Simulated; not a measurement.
**CdTe: photoexcited carriers and the lattice**

Aim: how do the phonons, stress and gap of CdTe respond when electrons are lifted over the gap?

Main program and level: unnamed code; DFT LDA, scalar-relativistic, plane waves, PAW.

The database entry behind the starting cell differs from later determinations by our own check (an axis about 1.1 % short against later determinations), so it need not match the best structure at ambient conditions.

## Step 1: Set-up

The structure is cubic, space group F-43m (No. 216). The conventional cell has a = 6.410 Å, b = 6.410 Å, c = 6.410 Å, α = 90.00°, β = 90.00°, γ = 90.00°. Nearest to Cd lie 4 Te at 2.78 Å. Nearest to Te lie 4 Cd at 2.78 Å. Farther neighbours and most contacts between anions are not listed.

## Step 2: The cell as tabulated

The cell keeps its given size, so that the results do not carry the functional's error in volume. Symmetry or small forces leave the ions in place.

input.yaml reads:

```yaml
crystal:
  lattice:
    - [0.0, 3.205, 3.205]
    - [3.205, 0.0, 3.205]
    - [3.205, 3.205, 0.0]
  atoms:
    - { symbol: Cd, position: [0.0, 0.0, 0.0] }
    - { symbol: Te, position: [0.75, 0.75, 0.75] }
kpoints:
  mp_grid: { grid: [8, 8, 8] }
hamiltonian:
  xc: lda
scf:
  occupations: { method: gaussian, width: 0.02 }
output:
  forces: true
  stress: true
  eigenvalues: true
  populations: true
  write_density: true
  write_potential: true
  elf: true
  volumetric_format: npy
```

The run is started by

```
dft run input.yaml --threads 4 --pin off --max-ram 8192MiB --backend cpu --events-out ev --progress --plain --runs-dir out
```

Numbers of over 12 decimals in the logs are rounded to 6 here.

What it wrote:

```text
Engine: dft, aarch64-unknown-linux-gnu
Pseudopotentials: kind: paw
Pseudopotential: Cd, paw, valence charge 20, recommended cutoff 420 eV (normal), Cd.paw
Pseudopotential: Te, paw, valence charge 16, recommended cutoff 420 eV (normal), Te.paw
Functional definition: SPW92
  exchange = slater_x
  correlation = pw_c
Crystal: 2 atoms, lattice volume = 65.844 Å³
Basis set: ecut = 420 eV, 1243 PW (Γ)
Bands: 22, of which v1, the nominal top of the filled ones, is band 18 counted from 1 (17 counted from 0)
Symmetry: 24 space group operations
Space group: F-43m (ITA 216), of the structure as read, at distance tolerance 4.0e-5 Å
k-points: 29 of 512 (time reversal used)
Non-local potential: Cd, projectors of the file, l = 0: 3, l = 1: 2, l = 2: 2, l = 3: 1
Non-local potential: Te, projectors of the file, l = 0: 2, l = 1: 2, l = 2: 2, l = 3: 2
PAW form: soft (Blöchl's): semilocal exchange-correlation on the pseudo side does not see the compensation charge
PAW frozen core: Cd, regenerated for the run's functional, and the local potential with it (the file was generated under x = pbe(κ = 0.804, μ = 0.219515), c = pbe(β = 0.066725))
PAW frozen core: Te, regenerated for the run's functional, and the local potential with it (the file was generated under x = pbe(κ = 0.804, μ = 0.219515), c = pbe(β = 0.066725))
PAW one-centre angular grid: Cd, 590 points (default); XC on 64 Gauss nodes
PAW one-centre angular grid: Te, 590 points (default); XC on 64 Gauss nodes
Initial density: superposition of atomic densities (neutral atoms: chi_scale 0, normalization atom), corrected by the library's trained network
Initial wavefunctions: pseudopotential atomic-orbital guess
Functional: x = slater, c = lda
SCF iter   1: F=—  HF=-14945.818271 eV  |F-HF|=—  |Δ(HF+E_count)|=         —  Δρ=6.59e-3  dr2=2.14e-2  ethr=1.77e-3  ⟨swp⟩=6.3  Hψ=3048  notcnv=0
preconditioner: auto → none  [insulator: Δε(μ)=0.571 eV  Ē_g=11.383 eV  σ=0.020 eV  W_gap=1.00  n_scr=14 (ndim 8)  ℏωp=19.4 eV  f_vac=0.179  D(μ)=0.00/eV (n_scr^D=0)  ε∞_Penn≈3.9]
SCF iter   2: F=—  HF=-14945.810993 eV  |F-HF|=—  |Δ(HF+E_count)|=   7.28e-3  Δρ=2.13e-3  dr2=1.29e-3  ethr=5.94e-5  ⟨swp⟩=3.8  Hψ=1565  notcnv=0
SCF iter   3: F=—  HF=-14945.810894 eV  |F-HF|=—  |Δ(HF+E_count)|=   9.88e-5  Δρ=1.03e-3  dr2=3.07e-4  ethr=3.59e-6  ⟨swp⟩=2.0  Hψ=811  notcnv=0
SCF iter   4: F=—  HF=-14945.810900 eV  |F-HF|=—  |Δ(HF+E_count)|=   5.62e-6  Δρ=3.07e-4  dr2=6.13e-5  ethr=8.53e-7  ⟨swp⟩=2.0  Hψ=869  notcnv=0
SCF iter   5: F=—  HF=-14945.810887 eV  |F-HF|=—  |Δ(HF+E_count)|=   1.31e-5  Δρ=2.24e-5  dr2=2.98e-7  ethr=1.70e-7  ⟨swp⟩=2.0  Hψ=880  notcnv=0
SCF iter   6: F=-14945.810887 eV  HF=-14945.810887 eV  |F-HF|=3.43e-8  |Δ(HF+E_count)|=   8.02e-8  Δρ=9.81e-6  dr2=3.94e-8  ethr=2.78e-10  ⟨swp⟩=10.9  Hψ=4746  notcnv=0
SCF 1 converged in 6 iterations: F = -14945.810887 eV  dr2 = 3.94e-8
  greatest PAW one-centre occupation: 1.000 electrons in one spin orbital (limit 2), on the Cd atom at site 0 (counted from 0), in its partial waves of l = 0
SCF converged after 6 iterations
Free energy (F): -14945.810887 eV
Harris-Foulkes:  -14945.810887 eV  (|F-HF|=3.43e-8)
Internal energy: -14945.810887 eV  (E = F + TS)
E sigma→0 (E₀):  -14945.810887 eV
Fermi energy:    7.923192 eV
--- Per-component energies (eV) ---
  E_band       = -786.150678
  E_kinetic    = 687.568245
  E_local      = -5358.960365  (includes V_loc(G=0)·N_el)
  E_nonlocal   = -263.920692
  E_hartree    = 2700.017375
  E_xc         = -299.547248
  E_vxc        = -326.525325  (∫ρ·V_xc dr)
  E_paw        = -8457.667908  (= ΣΔE_a)
  E_vpaw       = -924.353206  (= ΣTr[D̂ρ^β])
  E_aug_tail   = -0.000224  (compensation charges beyond the density's cutoff)
  E_ewald      = -3954.745301
  E_core_change = 1.445230  (= ΣΔE_core)
  E_smearing   = -0.000000  (= −TS)
  E_closure    = 0.000000  (closes the sum)
  Σ components = -14945.810887   (vs F -14945.810887, Δ=0.00e0)
--- Forces (eV/Å), atoms counted from 1 ---
  atom   1  Cd    -0.00000000     0.00000000     0.00000000
  atom   2  Te     0.00000000    -0.00000000    -0.00000000
  max |Σ_I F_I| component: 1.46e-16 eV/Å
--- Stress (GPa, compression-positive) ---
       -0.028615       0.000000       0.000000
        0.000000      -0.028615       0.000000
       -0.000000       0.000000      -0.028615
  P = ⅓ Tr σ = -0.0286 GPa (-0.286 kbar)
--- Band table (eV; the first three rows and the last of 29) ---
  k-point 0: bands = [... 14 lower, -0.4784, 7.6172, 7.6172, 7.6172, 8.2284, 12.1318, 12.1318, 12.1318]
  k-point 1: bands = [... 14 lower, -0.4796, 6.2999, 7.4679, 7.4679, 9.1662, 12.0974, 12.3545, 12.3545]
  k-point 2: bands = [... 14 lower, -0.4793, 4.7339, 7.1543, 7.1543, 9.4829, 12.7061, 12.7061, 12.8883]
  k-point 28: bands = [... 14 lower, 0.1230, 3.1990, 5.1350, 5.2441, 11.8848, 12.1763, 13.0839, 13.7997]
--- Löwdin populations: 2 sites ---
  site symbol       q [e]
     0     Cd     18.8666
     1     Te     16.9036
  spilling = 0.006385 (of n_electrons = 36.000000)
```

Elapsed: 1.3 s, on 4 threads of Arm Neoverse V2, shared host; peak memory 0.44 GiB; 4.4 s of CPU time.

The column dr2 measures how far the density is from self-consistency, as an energy; F and HF (Harris–Foulkes) agree once it is small.

Numbers from this step:

| Quantity | Value |
| --- | --- |
| free energy | -14945.8109 eV |
| pressure | -0.02861 GPa |
| energy per atom | -7472.9054 eV |
| volume per atom | 32.92 Å³ |
| VBM k | 0, 0, 0 |
| CBM k | 0, 0, 0 |
| gap on the ground-state mesh | 0.6112 eV |
| direct gap on the ground-state mesh | 0.6112 eV |

Valence density in the ac plane of a cell with a along [110], b along [-110] and c along [001] of the cube at fractional y = 0.000, with atoms of Cd and Te within 0.2 Å of it. It is the smooth field of the valence electrons, not physical close to the nuclei.

Values in e/Å³, 9 rows by 16 columns, each cell a mean:
```
10  2  0  0  0  0  1  7 10  2  0  0  0  0  1  7
 0  0  0  0  0  0  0  0  0  0  0  0  0  0  0  0
 0  0  0  0  0  0  0  0  0  0  0  0  0  0  0  0
 0  0  0  0  0  0  0  0  0  0  0  0  0  0  0  0
 0  0  0  0  0  0  0  0  0  0  0  0  0  0  0  0
 0  0  0  1  2  0  0  0  0  0  0  1  2  0  0  0
 0  0  1  8 11  2  0  0  0  0  1  8 11  2  0  0
 1  0  1  3  4  1  0  1  1  0  1  3  4  1  0  1
14  2  0  0  0  0  1 10 14  2  0  0  0  0  1 10
```
Columns run along a (9.1 Å), rows up along c (6.4 Å), edges of the conventional cell, whose origin can differ from the input's. Atoms in or near the plane, at fractional coordinates: Cd at (0.50, 0.00), Cd at (0.00, 0.00), Te at (0.75, 0.25), Te at (0.25, 0.25).

ELF in the ac plane of a cell with a along [110], b along [-110] and c along [001] of the cube at fractional y = 0.000, with atoms of Cd and Te within 0.2 Å of it. It is the smooth field of the valence electrons, not physical close to the nuclei.

Ten even steps from '0' (0.01) to '9' (0.83), each cell a mean:
```
8632223222468752223322257
5432100012345532110011235
2221000001222221100001222
1110000000111111000000111
1100000000011100000000001
0000000000000000000000000
0000000000000000000000000
0000123210000000122221000
0002466642000001356653100
0025777775200014677776410
0157654567510036664466630
0266521256620147631136741
1366400047631257620026742
2257520257522236631136632
3236654576333324764467423
6523676763356642577775246
9732466642479852356653258
```
Columns run along a (9.1 Å), rows up along c (6.4 Å), edges of the conventional cell, whose origin can differ from the input's. Atoms in or near the plane, at fractional coordinates: Cd at (0.50, 0.00), Cd at (0.00, 0.00), Te at (0.75, 0.25), Te at (0.25, 0.25).

Electrostatic potential energy in the ac plane of a cell with a along [110], b along [-110] and c along [001] of the cube at fractional y = 0.000, with atoms of Cd and Te within 0.2 Å of it. With pseudopotentials it is smooth inside the atoms' cores, unlike the true potential.

Ten even steps from '0' (-19 eV) to '9' (29 eV), each cell a mean:
```
0025666654100003566665300
0135666665310024566665420
3456666666543345666666543
5566666666655566666666665
6666666666666666666666666
6666666666666666666666666
6666666666666666666666666
6666666666666666666666666
6666655566666666665566666
6665543456666666543345666
6665222235666665422224566
6653279724566665249842566
6653399933566654179962456
5553279723555554249942555
1344223224421234322224432
0024543454200014543345410
0014555554100003555555300
```
Columns run along a (9.1 Å; values clipped at the 3rd and 97th percentile), rows up along c (6.4 Å), edges of the conventional cell, whose origin can differ from the input's. Atoms in or near the plane, at fractional coordinates: Cd at (0.50, 0.00), Cd at (0.00, 0.00), Te at (0.75, 0.25), Te at (0.25, 0.25).

## Step 3: Ground state, excited electrons 0 e/cell

input.yaml, the sections that differ from step 2:

```yaml
kpoints:
  mp_grid: { grid: [10, 10, 10] }
scf:
  occupations: { method: fermi_dirac, width: 0.026 }
  n_extra_bands: 8
output:
  forces: true
  stress: true
  eigenvalues: true
  populations: true
# crystal, hamiltonian: as in step 2
```

What it wrote:

```text
[...]
Crystal: 2 atoms, lattice volume = 65.844 Å³
Basis set: ecut = 420 eV, 1243 PW (Γ)
Bands: 26, of which v1, the nominal top of the filled ones, is band 18 counted from 1 (17 counted from 0)
Symmetry: 24 space group operations
[...]
k-points: 47 of 1000 (time reversal used)
[...]
SCF iter   1: F=—  HF=-14945.819493 eV  |F-HF|=—  |Δ(HF+E_count)|=         —  Δρ=6.63e-3  dr2=2.18e-2  ethr=1.77e-3  ⟨swp⟩=6.2  Hψ=5948  notcnv=0
[...]
SCF iter   6: F=-14945.811914 eV  HF=-14945.811914 eV  |F-HF|=3.64e-8  |Δ(HF+E_count)|=   3.84e-8  Δρ=9.86e-6  dr2=3.85e-8  ethr=2.78e-10  ⟨swp⟩=9.7  Hψ=6356  notcnv=0
SCF 1 converged in 6 iterations: F = -14945.811914 eV  dr2 = 3.85e-8
[...]
SCF converged after 6 iterations
Free energy (F): -14945.811914 eV
[...]
Internal energy: -14945.811914 eV  (E = F + TS)
E sigma→0 (E₀):  -14945.811914 eV
Entropy (-TS):   -0.000000 eV (-0.000 meV/atom)
Fermi energy:    7.938431 eV
[...]
--- Stress (GPa, compression-positive) ---
       -0.029680       0.000000      -0.000000
       -0.000000      -0.029680       0.000000
       -0.000000       0.000000      -0.029680
  P = ⅓ Tr σ = -0.0297 GPa (-0.297 kbar)
--- Band table (eV; the first three rows and the last of 47) ---
  k-point 0: bands = [... 14 lower, -0.4782, 7.6165, 7.6165, 7.6165, 8.2282, 12.1317, 12.1317, 12.1317, ... 4 higher]
  k-point 1: bands = [... 14 lower, -0.4790, 6.6189, 7.5175, 7.5175, 8.9909, 12.0725, 12.2814, 12.2814, ... 4 higher]
  k-point 2: bands = [... 14 lower, -0.4797, 5.3423, 7.2838, 7.2838, 9.4547, 12.4438, 12.5878, 12.5878, ... 4 higher]
  k-point 46: bands = [... 14 lower, 0.1143, 3.1856, 5.1783, 5.2758, 11.6179, 11.6939, 13.6509, 14.1153, ... 4 higher]
--- Löwdin populations: 2 sites ---
  site symbol       q [e]
     0     Cd     18.8671
     1     Te     16.9030
  spilling = 0.006386 (of n_electrons = 36.000000)
```

It took 1.9 s on 4 threads; peak memory 0.48 GiB; 6.9 s of CPU time.

Numbers from this step:

```yaml
free_energy: -14945.8119 eV
energy_per_atom: -7472.9060 eV
gap_on_the_ground_state_mesh: 0.6117 eV
direct_gap_on_the_ground_state_mesh: 0.6117 eV
```

At this level the gap is 0.61 eV on the k-mesh of the self-consistent run, which can miss the band edges.

(Part 1 of 3 ends here.)

[Launcher and loader lines and one remark on files are left out of these logs.]

[Logs are printed without paths, hosts, clocks, repeated set-up lines and the standing remarks that a program may print on its own settings, such as how far it seeks lower states.]

[Hosts, paths, dates, database ids (printed as entryN), source tags and the programs' standing remarks are cut or masked in the printed files.]
